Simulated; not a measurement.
# SiO2 (P2_1): the gap up the ladder of methods, part 2 of 2

Wanted: a ladder of band gaps for SiO2 (P2_1), from density functionals to G0W0.

Density functionals, hybrids and G0W0, plane waves, PAW. Known limits of the many-body steps: finite bands, screening cutoff and k mesh; no spin-orbit coupling in G0W0.

So far. Step 5 (PBE0 on the 4×2×4 mesh): Over mesh and listed points the gap is 8.273 eV, direct, at k = Γ. PBE0 against HSE06: 8.273 − 7.505 = +0.768 eV, with the same mesh, files and cutoff, and both edges at the same k points. Step 6 (G0W0@LDA, 4×2×4 mesh, 974 empty bands, screening to 180 …): Over all 20 irreducible mesh points the G0W0 gap is 8.733 eV, direct, at k = Γ. The LDA gap of this run on the mesh is 5.511 eV.

In doubt: masses and optical values from hybrid runs of this build are listed as unsure (steps 7, 8), which bears on the screening that GW takes from such a start.

**7. G0W0@HSE06, 4×2×4 mesh, 452 empty bands, screening to 108 eV, PAW set soft_1 files**

This step: G0W0 on HSE06, plane waves, PAW; PAW set soft_1.

input.yaml reads:

```yaml
crystal:
  lattice:
    - [4.9307837218, 0.0, 0.0]
    - [0.0, 8.17971366, 0.0]
    - [-2.3780493166, 0.0, 4.4040313598]
  atoms:
    - { symbol: Si, position: [0.58146214, 0.9377826, 0.34949101] }
    - { symbol: Si, position: [0.74575334, 0.56365971, 0.3062191] }
    - { symbol: Si, position: [0.41853786, 0.4377826, 0.65050899] }
    - { symbol: Si, position: [0.25424666, 0.06365971, 0.6937809] }
    - { symbol: O, position: [0.45117988, 0.94626616, 0.59021594] }
    - { symbol: O, position: [0.65077594, 0.75068899, 0.3094447] }
    - { symbol: O, position: [0.10910545, 0.54541515, 0.53409971] }
    - { symbol: O, position: [0.67750332, 0.51128639, 0.96943849] }
    - { symbol: O, position: [0.54882012, 0.44626616, 0.40978406] }
    - { symbol: O, position: [0.34922406, 0.25068899, 0.6905553] }
    - { symbol: O, position: [0.89089455, 0.04541515, 0.46590029] }
    - { symbol: O, position: [0.32249668, 0.01128639, 0.03056151] }
kpoints:
  mp_grid: { grid: [4, 2, 4] }
hamiltonian:
  xc: hse06
  pseudopotentials: { kind: paw, paw: { folder: soft_1 } }
scf:
  occupations: { method: fixed }
gw:
  n_empty_bands: 452
  ecut_chi: 108
  qp_bands: [v4, c4]
  qp_kpoints: band_edges
  screening: { model: contour_deformation }
```

Run with:

```
dft run input.yaml --threads 3 --pin off --max-ram 92160MiB --backend cuda --events-out ev --progress --plain --runs-dir out --devices 1 --max-vram 13GiB
```

Numbers of over 12 decimals in the logs are rounded to 6 here.

Log:

```text
GPUs: using 1 of 1 available (devices: 1).
[...]
GPU FFT provider: cuFFT
GPU libraries: cuBLAS 13.8.2, cuFFT 12.4.0, cuSOLVER 12.3.4
Crystal: 12 atoms, lattice volume = 177.625 Å³
Basis set: ecut = 420 eV, 3479 PW (Γ)
Bands: 44, of which v1, the nominal top of the filled ones, is band 32 counted from 1 (31 counted from 0)
Symmetry: 2 space group operations
[...]
k-points: 20 of 32
[...]
0    35     10.1951    -4.6957    -2.6685    -8.2341  0.8966    11.0680    11.0650  root
     0    36     10.8179    -5.6461    -3.3967   -10.3042  0.8862    12.0862    12.0794  root
[...]
19    33     10.0468    -5.7594    -2.9194    -9.7066  0.8918    11.0789    11.0745  root
    19    34     10.0468    -5.7594    -2.9194    -9.7066  0.8918    11.0789    11.0745  root
    19    35     10.5425    -6.6142    -3.0199   -10.8066  0.8865    11.7210    11.7151  root
    19    36     10.5425    -6.6142    -3.0199   -10.8066  0.8865    11.7210    11.7151  root
[key lines of the parts left out:]
Free energy (F): -7097.759021 eV
Fermi energy:    -0.273578 eV
```

Wall time 2.2 min (1 × NVIDIA H100 80GB HBM3 (shared by 6 runs) with 3 threads of AMD EPYC 7R13 (Zen 3), shared host); peak memory 2.7 GiB.

Numbers from this step:

| Quantity | Value |
| --- | --- |
| bands summed | 484 |
| RPA ε∞ on this mesh (eigenvalues) | 1.940, 1.943, 1.945 |
| plane waves in the screening matrix | 447 |
| G0W0 gap over the corrected points | 9.299 eV |
| k of the valence top | 0, 0, 0 |
| k of the conduction bottom | 0, 0, 0 |
| starting gap on the mesh | 7.505 eV |
| Z at the valence top | 0.8378 |
| Z at the conduction bottom | 0.8988 |
| least direct G0W0 gap over the corrected points | 9.299 eV |

Over all 20 irreducible mesh points the G0W0 gap is 9.299 eV, direct, at k = Γ. The HSE06 gap of this run on the mesh is 7.505 eV. The two states that bound the G0W0 gap lie that far apart at the start, so the correction of the gap is 9.299 − 7.505 = +1.794 eV. G0W0@HSE06 against G0W0@LDA with 484 bands (a further run, in the table below): 9.299 − 8.524 = +0.775 eV. Mesh, set of files and cutoffs are the same, but the valence top lies at another k point, so this need not be the shift of one pair of states.

**8. G0W0@PBE0, 4×2×4 mesh, 452 empty bands, screening to 108 eV, PAW set soft_1 files**

This step: G0W0 on PBE0, plane waves, PAW; PAW set soft_1.

Changes to input.yaml since step 7:

```diff
@@ -21,3 +21,3 @@
 hamiltonian:
-  xc: hse06
+  xc: pbe0
   pseudopotentials: { kind: paw, paw: { folder: soft_1 } }
```

Log:

```text
GPUs: using 1 of 1 available (devices: 1).
[...]
GPU FFT provider: cuFFT
GPU libraries: cuBLAS 13.8.2, cuFFT 12.4.0, cuSOLVER 12.3.4
Crystal: 12 atoms, lattice volume = 177.625 Å³
Basis set: ecut = 420 eV, 3479 PW (Γ)
Bands: 44, of which v1, the nominal top of the filled ones, is band 32 counted from 1 (31 counted from 0)
Symmetry: 2 space group operations
[...]
k-points: 20 of 32
[...]
0    35     10.5661    -4.6737    -2.5798    -7.8338  0.9022    11.1475    11.1463  root
     0    36     11.1968    -5.6395    -3.2963    -9.9174  0.8918    12.1820    12.1783  root
[...]
19    33     10.4192    -5.7011    -2.8187    -9.2569  0.8976    11.1582    11.1563  root
    19    34     10.4192    -5.7011    -2.8187    -9.2569  0.8976    11.1582    11.1563  root
    19    35     10.9201    -6.6269    -2.9294   -10.4488  0.8922    11.8156    11.8126  root
    19    36     10.9201    -6.6269    -2.9294   -10.4488  0.8922    11.8156    11.8126  root
[key lines of the parts left out:]
Free energy (F): -7099.163148 eV
Fermi energy:    -0.678770 eV
```

The job ended after 2.1 min (1 × NVIDIA H100 80GB HBM3 (shared by 6 runs) with 3 threads; peak memory 2.6 GiB).

Numbers from this step:

```
bands summed                                    : 484
RPA ε∞ on this mesh (eigenvalues)               : 1.897, 1.900, 1.902
plane waves in the screening matrix             : 447
G0W0 gap over the corrected points              : 9.503 eV
k of the valence top                            : 0, 0, 0
k of the conduction bottom                      : 0, 0, 0
starting gap on the mesh                        : 8.273 eV
Z at the valence top                            : 0.8451
Z at the conduction bottom                      : 0.9039
least direct G0W0 gap over the corrected points : 9.503 eV
```

Over all 20 irreducible mesh points the G0W0 gap is 9.503 eV, direct, at k = Γ. The PBE0 gap of this run on the mesh is 8.273 eV. The two states that bound the G0W0 gap lie that far apart at the start, so the correction of the gap is 9.503 − 8.273 = +1.230 eV. G0W0@PBE0 against G0W0@HSE06 with 484 bands: 9.503 − 9.299 = +0.204 eV, with the same mesh, files and cutoffs, and both edges at the same k points.

**9. Gap and time by level**

Each gap is the least one over the points named; times are wall times on shared hosts, not benchmarks. A G0W0 time includes the run's own self-consistent start. Runs with listed points see these and the mesh alone, so an edge that moves elsewhere is missed. Rows marked * are further runs, not shown as steps, whose inputs differ from the G0W0 step on the same start in the columns given; solver thresholds can differ too.

```
     level   mesh       files, cutoff  bands summed, screening                          points  gap (eV)             valence top  conduction bottom  least direct gap (eV)     time
       LDA  6×4×6  soft_1 PAW, 420 eV                        -                   mesh and path     5.510   (0.000, 0.000, 0.100)                  Γ                  5.511     17 s
    r2SCAN  6×4×6  soft_1 PAW, 500 eV                        -          mesh and listed points     6.346                       Γ                  Γ                  6.346     16 s
     HSE06  4×2×4  soft_1 PAW, 420 eV                        -          mesh and listed points     7.505                       Γ                  Γ                  7.505     34 s
      PBE0  4×2×4  soft_1 PAW, 420 eV                        -          mesh and listed points     8.273                       Γ                  Γ                  8.273     32 s
 G0W0@LDA*  4×2×4  soft_1 PAW, 420 eV               192, 54 eV  all 20 irreducible mesh points     8.361   (0.000, 0.000, 0.250)                  Γ                  8.361     35 s
 G0W0@LDA*  4×2×4  soft_1 PAW, 420 eV              484, 108 eV  all 20 irreducible mesh points     8.524   (0.000, 0.000, 0.250)                  Γ                  8.524     44 s
  G0W0@LDA  4×2×4  soft_1 PAW, 420 eV             1006, 180 eV  all 20 irreducible mesh points     8.733                       Γ                  Γ                  8.733  2.4 min
 G0W0@LDA*  2×2×2  soft_1 PAW, 420 eV              484, 108 eV   all 8 irreducible mesh points     8.540  (0.000, 0.000, -0.500)                  Γ                  8.544     10 s
G0W0@HSE06  4×2×4  soft_1 PAW, 420 eV              484, 108 eV  all 20 irreducible mesh points     9.299                       Γ                  Γ                  9.299  2.2 min
 G0W0@PBE0  4×2×4  soft_1 PAW, 420 eV              484, 108 eV  all 20 irreducible mesh points     9.503                       Γ                  Γ                  9.503  2.1 min
```

**10. What came out**

```
LDA, over mesh and path                                           : 5.510 eV
r2SCAN, over mesh and listed points                               : 6.346 eV
HSE06, over mesh and listed points                                : 7.505 eV
PBE0, over mesh and listed points                                 : 8.273 eV
G0W0@LDA (1006 bands, 4×2×4), over all 20 irreducible mesh points : 8.733 eV
G0W0@HSE06, over all 20 irreducible mesh points                   : 9.299 eV
G0W0@PBE0, over all 20 irreducible mesh points                    : 9.503 eV
known limits                                                      : finite bands, screening cutoff and k mesh; no spin-orbit coupling in G0W0
```

What this shows: The rows run from 5.510 eV (LDA) to 9.503 eV (G0W0@PBE0). They differ in mesh, plane-wave cutoff, bands and screening cutoff of G0W0 and the points over which the gap was sought as well as in level, so only pairs that share these are like for like. PBE0 against HSE06: 8.273 − 7.505 = +0.768 eV, with the same mesh, files and cutoff, and both edges at the same k points. G0W0@PBE0 against G0W0@HSE06 with 484 bands: 9.503 − 9.299 = +0.204 eV, with the same mesh, files and cutoffs, and both edges at the same k points. G0W0@LDA (1006 bands, 4×2×4) moves the gap of its own start on the mesh by 8.733 − 5.511 = +3.222 eV, between the same two levels. Over mesh and path, LDA puts the valence top at k = (0.000, 0.000, 0.100), which is no corrected point. The start's gap on the mesh of the G0W0 run, 5.511 eV, is no wider than the 5.510 eV found there (the runs differ in mesh (6×4×6 and 4×2×4)), so it is not shown that this mesh misses an edge. Levels at other points were not corrected, so a lower G0W0 gap elsewhere in the zone is not ruled out. G0W0@HSE06 moves the gap of its own start on the mesh by 9.299 − 7.505 = +1.794 eV, between the same two levels. Both edges that HSE06 shows over mesh and listed points lie at k points where levels were corrected. Levels at other points were not corrected, so a lower G0W0 gap elsewhere in the zone is not ruled out. G0W0@PBE0 moves the gap of its own start on the mesh by 9.503 − 8.273 = +1.230 eV, between the same two levels. Both edges that PBE0 shows over mesh and listed points lie at k points where levels were corrected. Levels at other points were not corrected, so a lower G0W0 gap elsewhere in the zone is not ruled out. For G0W0@LDA: from 192 bands and 54 eV to 1006 bands and 180 eV the gap moves by 8.733 − 8.361 = +0.372 eV (rung by rung 8.361, 8.524, 8.733 eV); bands and screening cutoff rise together, so their parts are not told apart. The states that bound the gap change along the series, so no limit is drawn and it is not known. The other G0W0 rows are shown at one basis each (484 bands), so their distance from the limit is not known here. With the 2×2×2 mesh in place of the 4×2×4 mesh and all else as in the G0W0@LDA row with 484 bands, the gap differs by 8.540 − 8.524 = +0.016 eV, and that of the start by 5.510 − 5.511 = −0.001 eV; an edge lies at another k point, so this need not be the shift of one pair of states. The G0W0 runs are scalar-relativistic. G0W0@LDA runs of this series with other atomic data on the same mesh, not shown as steps, give 8.547 eV (hard PAW, 930 eV, 484 bands, screening to 108 eV; the table's row with the same empty bands and screening cutoff has 8.524 eV); where bands and cutoffs differ too, the part of the files is not isolated.

[Paths, hosts, dates, memory and timing lines, banners, echoed tables and standing remarks are left out of the program output.]

[Logs are printed without paths, hosts, clocks, repeated set-up lines and the standing remarks that a program may print on its own settings, such as how far it seeks lower states.]

[Runs of the session that timed out or met a known fault of the program may be left out.]

[Cells called generated may have been cut or substituted from an entry of the Crystallography Open Database or the Materials Project.]

[Hosts, paths, dates, database ids (printed as entryN), source tags and the programs' standing remarks are cut or masked in the printed files.]

[Where an RPA ε∞ is given, it is that of the G0W0 mesh and is not shown converged in it. Names of k-points follow the symmetry that the program found, which can be lower than the space group named. Band edges on a path are those of the sampled points; other points can move an edge, and change direct to indirect where valleys lie close.]

[Hybrid gaps are those of their k-mesh and are not shown converged in it.]
